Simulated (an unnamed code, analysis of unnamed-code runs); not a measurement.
# LaBr3 (P6_3/m), nudged elastic band: V_Br hop (3.5 Å) (q = +1), part 5 of 5

Aim: the barrier of one jump in LaBr3 (P6_3/m) at charge +1: V_Br hop (3.5 Å). The model is a cell of 72 host atoms with 1 Br taken out; Br is the atom that moves.

unnamed code; plane-wave PAW DFT, PBEsol; nudged elastic band between two relaxed defect structures at fixed charge in a uniform background.

So far, barrier forward (eV): step 4 (nudged elastic band, charge +1, PBEsol) 0.405; step 6 (barrier from single points, PBEsol, denser k-mesh) 0.406; step 8 (barrier from single points, r2SCAN) 0.516.

### Step 11. Single point at the end point, HSE06

The same for the end of the band.

This step: plane-wave PAW DFT, HSE06; single point of a defect supercell on a structure of the PBEsol path.

The input, qp1.end.hse06/input.yaml:

```yaml
crystal:
  lattice:
    - [11.9114944, 6.87710455, 0.0]
    - [-11.91149445, 6.87710447, 0.0]
    - [0.0, 0.0, 13.31769232]
  atoms:
    - { symbol: La, position: [0.00011522, 0.33541979, 0.25001956] }
    - { symbol: La, position: [0.33374246, -0.00242014, 0.2493805] }
    - { symbol: La, position: [0.66434678, 0.66739296, 0.25117653] }
[... 16 atom lines left out ...]
    - { symbol: Br, position: [0.40346406, 0.50828224, 0.2499149] }
[... 6 atom lines left out ...]
    - { symbol: La, position: [0.68903414, 0.68868616, 0.58368194] }
[... 1 atom line left out ...]
    - { symbol: La, position: [0.32552666, 0.32211793, 0.40729346] }
[... 2 atom lines left out ...]
    - { symbol: Br, position: [0.4306362, 0.26477549, 0.58370892] }
[... 1 atom line left out ...]
    - { symbol: Br, position: [0.18393293, 0.44065673, 0.41871888] }
[... 3 atom lines left out ...]
    - { symbol: Br, position: [0.56286879, 0.74022515, 0.42421145] }
[... 1 atom line left out ...]
    - { symbol: Br, position: [0.16369233, 0.23671263, 0.58377508] }
[... 1 atom line left out ...]
    - { symbol: Br, position: [0.82518947, 0.56563636, 0.58378933] }
[... 1 atom line left out ...]
    - { symbol: Br, position: [0.58060353, 0.49718331, 0.43273573] }
[... 7 atom lines left out ...]
    - { symbol: La, position: [0.32561935, 0.3222123, 0.76020812] }
[... 17 atom lines left out ...]
    - { symbol: Br, position: [0.58054033, 0.49717391, 0.73463663] }
    - { symbol: Br, position: [0.93186621, 0.1618117, 0.75109077] }
total_charge: 1
basis:
  ecutwfc: 420
  xc_grid: 2
hamiltonian:
  xc: hse06
kpoints:
  mp_grid: { grid: [1, 1, 1], shift: [0.25, 0.25, 0.25] }
scf:
  occupations: { method: fixed }
  max_iter: 150
output:
  forces: true
  eigenvalues: true
checkpoint:
  write: "../qp1.end.hse06.run"
  compress: false
  write_wavefunctions: false
  write_every: 100000
```

Command:

```
> dft run input.yaml --threads 4 --pin off --max-ram 14131MiB --backend cpu --events-out ev --progress --plain --runs-dir out
```

Numbers of over 12 decimals in the logs are rounded to 6 here.

The log of the run:

```text
[... repeated set-up lines and file paths are left out, and long positions are rounded to six places ...]
Warning: kpoints.mp_grid.shift: disabling space-group detection — at a shift other than 0 and half a step a hybrid functional's run that is held to the crystal's symmetry can end above its lowest state, and by default nothing tells of it, so the full k-mesh [...]
Engine: dft, x86_64-unknown-linux-gnu
Pseudopotentials: kind: paw
Pseudopotential: La, paw, valence charge 11, recommended cutoff 420 eV (normal), La.paw
Pseudopotential: Br, paw, valence charge 7, recommended cutoff 420 eV (normal), Br.paw
Functional definition: HSE06
  parameter a = 0.25
  parameter omega = 0.11/bohr
  exchange = pbe_x - a*pbe_x_sr(omega) + a*exact_x_sr(omega)
  correlation = pbe_c
davidson cushion auto → on  (no smearing: the cushion is to keep the highest requested band from converging to the state above it; pin scf.eigensolver.cushion to override)
Crystal: 71 atoms, lattice volume = 2181.880 Å³
[...]
SCF iter   1: F=—  HF=-260159.183970 eV  |F-HF|=—  |Δ(HF+E_count)|=         —  Δρ=2.86e-3  dr2=1.25e-1  ethr=1.77e-3  ⟨swp⟩=5.0  Hψ=1701  notcnv=0
preconditioner: auto → none  [insulator: Δε(μ)=3.102 eV  Ē_g=9.967 eV  n_scr=404 (ndim 8)  ℏωp=18.3 eV  f_vac=0.077]
SCF iter   2: F=—  HF=-260159.321082 eV  |F-HF|=—  |Δ(HF+E_count)|=   1.37e-1  Δρ=1.50e-3  dr2=3.00e-2  ethr=2.21e-5  ⟨swp⟩=7.0  Hψ=1522  notcnv=0
SCF iter   3: F=—  HF=-260159.337663 eV  |F-HF|=—  |Δ(HF+E_count)|=   1.66e-2  Δρ=8.60e-4  dr2=8.82e-3  ethr=5.29e-6  ⟨swp⟩=6.0  Hψ=1161  notcnv=0  defer=1
SCF iter   4: F=—  HF=-260159.348176 eV  |F-HF|=—  |Δ(HF+E_count)|=   1.05e-2  Δρ=3.69e-4  dr2=5.99e-3  ethr=1.55e-6  ⟨swp⟩=8.0  Hψ=1175  notcnv=0  defer=6
iter 5 solved again at ethr=6.34e-8 eV; its pass at ethr=1.05e-6 eV (dr2=3.60e-4 eV) is discarded
SCF iter   5: F=-260159.348681 eV  HF=-260159.348754 eV  |F-HF|=7.33e-5  |Δ(HF+E_count)|=   5.79e-4  Δρ=1.28e-4  dr2=3.71e-4  ethr=6.34e-8  ⟨swp⟩=6.0  Hψ=1994  notcnv=0  defer=60
SCF 1 stopped early in 5 iterations: F = -260159.348681 eV  dr2 = 3.71e-4
  greatest PAW one-centre occupation: 0.972 electrons in one spin orbital (limit 2), on the La atom at site 26 (counted from 0), in its partial waves of l = 0
```

It took 2.7 min on 4 threads of Intel Xeon 6975P-C (Granite Rapids), shared host; peak memory 5.6 GiB.

Residual by cycle:

cycle, log10 residual and a bar from the least value:
```
        1       -0.9 ##############################
        2       -1.5 #######################
        3       -2.1 ################
        4       -2.2 ##############
        5       -3.4
```

The run was cut off at its time limit.

After 5 cycles the residual stands at 3.7e-4.

### Step 12. Single point at the top of the path, PBEsol

A single point at the top of the band gives the levels near the gap and the populations there.

This step: plane-wave PAW DFT, PBEsol; single point of a defect supercell on a structure of the PBEsol path.

The input, qp1.top.probe/input.yaml:

```yaml
crystal:
  lattice:
    - [11.9114944, 6.87710455, 0.0]
    - [-11.91149445, 6.87710447, 0.0]
    - [0.0, 0.0, 13.31769232]
  atoms:
    - { symbol: La, position: [-0.0005805, 0.33505849, 0.24927479] }
    - { symbol: La, position: [0.33329401, -0.00353082, 0.24968458] }
    - { symbol: La, position: [0.66895666, 0.67679602, 0.24371142] }
[... 4 atom lines left out ...]
    - { symbol: Br, position: [0.43882307, 0.26178277, 0.2543174] }
[... 11 atom lines left out ...]
    - { symbol: Br, position: [0.41030838, 0.50466155, 0.25469477] }
[... 6 atom lines left out ...]
    - { symbol: La, position: [0.69000991, 0.69336671, 0.59088169] }
[... 1 atom line left out ...]
    - { symbol: La, position: [0.31005873, 0.30796137, 0.40973114] }
[... 2 atom lines left out ...]
    - { symbol: Br, position: [0.42579007, 0.24846179, 0.58413655] }
[... 1 atom line left out ...]
    - { symbol: Br, position: [0.18011378, 0.43679229, 0.41802954] }
[... 3 atom lines left out ...]
    - { symbol: Br, position: [0.57402825, 0.75205093, 0.41674564] }
[... 3 atom lines left out ...]
    - { symbol: Br, position: [0.81997504, 0.56447508, 0.5827263] }
[... 1 atom line left out ...]
    - { symbol: Br, position: [0.50018298, 0.50011344, 0.50089357] }
[... 7 atom lines left out ...]
    - { symbol: La, position: [0.33124127, 0.32439775, 0.75706387] }
[... 17 atom lines left out ...]
    - { symbol: Br, position: [0.58997508, 0.49642527, 0.74653806] }
    - { symbol: Br, position: [0.93070339, 0.16238206, 0.75264652] }
total_charge: 1
basis:
  ecutwfc: 420
  xc_grid: 2
hamiltonian:
  xc: pbesol
kpoints:
  mp_grid: { grid: [1, 1, 1], shift: [0.25, 0.25, 0.25] }
scf:
  occupations: { method: fixed }
  max_iter: 150
output:
  forces: true
  eigenvalues: true
  eigenstates: { localisation: true }
  populations: true
  write_density: true
  write_potential: true
  volumetric_format: npy
  elf: true
checkpoint:
  write: "../qp1.top.probe.run"
  compress: false
  write_wavefunctions: false
  write_every: 100000
```

The log of the run:

```text
[...]
La: projections on atomic orbitals take those of the free atom [Kr 4d10] 4f0 5s2 5p6 5d1 6s2, of charge +0.00 (hamiltonian.pseudopotentials.projection_atoms); the dataset's partial waves leave at most 1.9e-5 of an orbital's norm unspanned inside its sphere
[...]
Crystal: 71 atoms, lattice volume = 2181.880 Å³
Basis set: ecut = 420 eV, 42573 PW (Γ), exchange–correlation on 192×192×180 points (8 copies of the dense FFT grid, shifted against one another)
Bands: 355, of which v1, the nominal top of the filled ones, is band 284 counted from 1 (283 counted from 0)
Symmetry: 1 space group operations
[...]
k-points: 1
[...]
SCF iter   1: F=—  HF=-256086.596556 eV  |F-HF|=—  |Δ(HF+E_count)|=         —  Δρ=3.67e-3  dr2=4.82e-1  ethr=1.77e-3  ⟨swp⟩=6.0  Hψ=1433  notcnv=0  defer=43
[...]
[... 3 atoms left out ...]
  atom  42  Br    -0.00065250    -0.00269981    -0.00148559
  [... 1 atom left out ...]
  atom  44  Br    -0.01037532     0.00243766    -0.00921749
  [... 7 atoms left out ...]
  atom  52  La     0.00437828    -0.00271396    -0.00254378
  [... 17 atoms left out ...]
  atom  70  Br    -0.00216404     0.00060613    -0.00282962
  [... 1 atom left out ...]
  max |Σ_I F_I| component: 1.20e-6 eV/Å
--- Band table (eV) ---
[...]
--- Löwdin populations: 71 sites ---
  site symbol       q [e]
     0     La     10.5237
     1     La     10.5277
     2     La     10.4472
  [... 16 atoms left out ...]
    19     Br      7.1360
  [... 6 atoms left out ...]
    26     La     10.5484
  [... 1 atom left out ...]
    28     La     10.5477
  [... 2 atoms left out ...]
    31     Br      7.1200
  [... 5 atoms left out ...]
    37     Br      7.1201
  [... 3 atoms left out ...]
    41     Br      7.1287
  [... 1 atom left out ...]
    43     Br      7.1336
  [... 7 atoms left out ...]
    51     La     10.4470
  [... 17 atoms left out ...]
    69     Br      7.1365
  [... 1 atom left out ...]
  spilling = 0.002790 (of n_electrons = 568.000000)
[key lines of the parts left out:]
SCF converged after 8 iterations
Free energy (F): -256086.534590 eV
Fermi energy:    4.699194 eV
```

Run time: 55 s. Hardware: 4 threads; peak memory 4 GiB.

Numbers from this step:

```yaml
free_energy: -256086.5346 eV
```

From eigenstates.tsv, first k-point; energies on the run's zero. The participation number counts the atoms that a state is spread over, of 71; bands count from 0.

```
spin  band  energy (eV)  occupation  participation  largest share on  share
both   278        4.468        2.00           48.5              Br35   0.04
both   279        4.482        2.00           43.3              Br15   0.04
both   280        4.520        2.00           43.9              Br35   0.05
both   281        4.537        2.00           47.3              Br22   0.04
both   282        4.553        2.00           48.8              Br68   0.03
both   283        4.699        2.00            8.0              Br44   0.29
both   284        7.682        0.00            3.5              La52   0.39
both   285        7.700        0.00            3.5               La3   0.38
both   286        7.721        0.00            3.8               La3   0.36
both   287        7.735        0.00            2.9              La52   0.46
both   288        7.742        0.00            2.6               La3   0.44
```

Under PBEsol at one point at (¼, ¼, ¼), the highest filled state is spread over 8 of 71 atoms, and the lowest empty one, 2.98 eV above it, is spread over 3 of 71 atoms.

Löwdin populations of the atoms near the centre, and their excess over far atoms of the same element, which can also hold differences between inequivalent host sites (the log counts sites from 0):

```
atom  distance from the centre (Å)  electrons  excess
Br44                          0.01      7.134   0.022
La29                          2.89     10.548   0.023
La27                          2.90     10.548   0.023
Br38                          3.28      7.120   0.008
Br32                          3.28      7.120   0.008
Br20                          3.50      7.136   0.024
Br70                          3.52      7.136   0.025
 La3                          4.16     10.447  -0.078
```

ELF in the bc plane at fractional x = 0.500, through the centre, with atoms of Br within 0.45 Å of it. It is the smooth field of the valence electrons, not physical close to the nuclei.

Ten even steps from '0' (0.02) to '9' (0.90), each cell a mean:
```
112454103799984100024554101331027998986
410000026999997300257887410000169820388
300110015899997200146776310000159953698
125776311478862001112332112442015899974
379889851023210246542000158998510245421
797105984000002689985201589999841000002
688437983000002589986201589999840011001
258999730134310145553100378987311477641
112454102689862000111000024541026998986
510000026999984003567641000000169820388
400110015899972148988985100000158952598
125776311478741279401796103542015899974
379889851013200389634894137998510245421
797105984000000268999851169999841000002
698437973001100013443200169999730011001
258999730246763000011210025776301477641
112454103799997300367775200221027998886
510000026999998300478997510000169820388
400010015899996200257886310000159952598
125776411478752001112332013553015899974
379889851012100255431000268998510245421
697105984000002578863101589999841000001
688437983000001478753000489999840011001
258999730145420134311110147887311477641
```
Columns run along b (13.8 Å), rows up along c (13.3 Å). Atoms in or near the plane, at fractional coordinates: Br at (0.11, 0.08), Br at (0.90, 0.25), Br at (0.10, 0.42), Br at (0.90, 0.58), Br at (0.50, 0.50), Br at (0.10, 0.75), Br at (0.90, 0.92).

Valence density in the bc plane at fractional x = 0.500, through the centre, with atoms of Br within 0.45 Å of it. It is the smooth field of the valence electrons, not physical close to the nuclei.

Ten even steps from '0' (0.0 e/Å³) to '9' (1.1 e/Å³), each cell a mean:
```
000110000235421000001111000000002588742
100000001479852000012332100000014974883
100000001368741000012221100000013887973
001221100122210000001110000000001356531
136887410000000011110000012432100011100
259649720000000134321000126886200000000
159879620000000123321000126875200000000
013564210000000011110000012332100122110
000110000123210000000000000000002588742
100000001356521000122100000000014974884
100000001245421014788621000000013897973
001221100111100138946951000000001356531
136887410000000027978941001232100011100
259649720000000012465310013664200000000
159879620000000000011000013554200000000
013564210001100000000000001111000122110
000110000245421000011221000000002588742
100000001479852000013432100000014974883
100000001357641000012332100000013897973
001221100112210000001110000000001356531
136887410000000011110000013443100011100
159649720000000123310000136986210000000
148879620000000123210000126885200000000
013564210001100001100000012322100112110
```
Columns run along b (13.8 Å), rows up along c (13.3 Å). Atoms in or near the plane, at fractional coordinates: Br at (0.11, 0.08), Br at (0.90, 0.25), Br at (0.10, 0.42), Br at (0.90, 0.58), Br at (0.50, 0.50), Br at (0.10, 0.75), Br at (0.90, 0.92).

Electrostatic potential energy in the bc plane at fractional x = 0.500, through the centre, with atoms of Br within 0.45 Å of it. With pseudopotentials it is smooth inside the atoms' cores, unlike the true potential.

Values in eV, 13 rows by 16 columns, each cell a mean:
```
  9   9  10   8  -8   1  10  10   8   7   9  10  11  -5 -41  -7
  9   8   9   8  -6   2  10  10   8   7   9  10  11  -5 -39  -6
  4 -29 -10  10  10  10   8   7   9  10   7  -1   8  10   8   9
  0 -46 -22  10  11  10   7   5   9  10   4 -14   5  10   9   9
  9   7   9  10   6   9  10  10  10  10  10   9  10   3 -19   1
  9   9  10   8  -2   6  10  -4 -10   8  10  11  11 -11 -57 -16
  8  -7   2  10  10  10   8 -39 -51   4  10   8  10   9   2   8
 -3 -57 -29  10  11  10   9   4   1  10   8  -3   6  10   9   9
  8  -5   4  10   8   9  10  10   9   9  10   8  10   8   1   7
  9   9  10   8 -14  -2  10  10   5   6   9  11  11 -12 -57 -15
  9   6   8  10   5   7  10  10   8   8   9   9  10   4 -17   2
  0 -48 -24  10  11  10   7   6  10  10   4 -15   5  10   9   9
  5 -25  -8  10  10  10   8   8  10  10   7  -3   7  10   8   9
```
Columns run along b (13.8 Å; values clipped at the 3rd and 97th percentile), rows up along c (13.3 Å). Atoms in or near the plane, at fractional coordinates: Br at (0.11, 0.08), Br at (0.90, 0.25), Br at (0.10, 0.42), Br at (0.90, 0.58), Br at (0.50, 0.50), Br at (0.10, 0.75), Br at (0.90, 0.92).

The distance between the highest filled and the lowest empty level goes from 3.11 eV at the start to 2.98 eV at the top.

### Step 13. Results

- barrier forward: 0.41 eV
- barrier backward: 0.40 eV
- end less start: 0.00 eV
- hop length: 2.90 Å
- band iterations, as the log counts them: 4
- barrier from single points, PBEsol, denser k-mesh: 0.41 eV
- barrier from single points, r2SCAN: 0.52 eV

In words: The top of the band lies 0.41 eV above the start and 0.40 eV above the end, which are alike in energy and neighbours. With an assumed prefactor of 1e13 per second it gives one hop a second along this one path at about 160 K; whether such hops link up through the crystal wasn't checked. At the top Br44 stands 2.89 Å from its nearest La, 0.15 Å closer than at the start. Across functionals on this path (PBEsol 0.405 and r2SCAN 0.516 eV) the forward values spread by 0.111 eV. The order of the top as a saddle was not checked for all atoms, so a bent path could be lower. No image-charge correction is applied; it largely cancels along a path if the charge stays localised alike. Keep in mind: one k-point off the zone centre stands for the whole zone; spin–orbit coupling, which can matter with heavy atoms, is left out.

[Logs are printed without paths, hosts, clocks, repeated set-up lines and the standing remarks that a program may print on its own settings, such as how far it seeks lower states.]

[Hosts, paths, dates, database ids (printed as entryN), source tags and the programs' standing remarks are cut or masked in the printed files.]
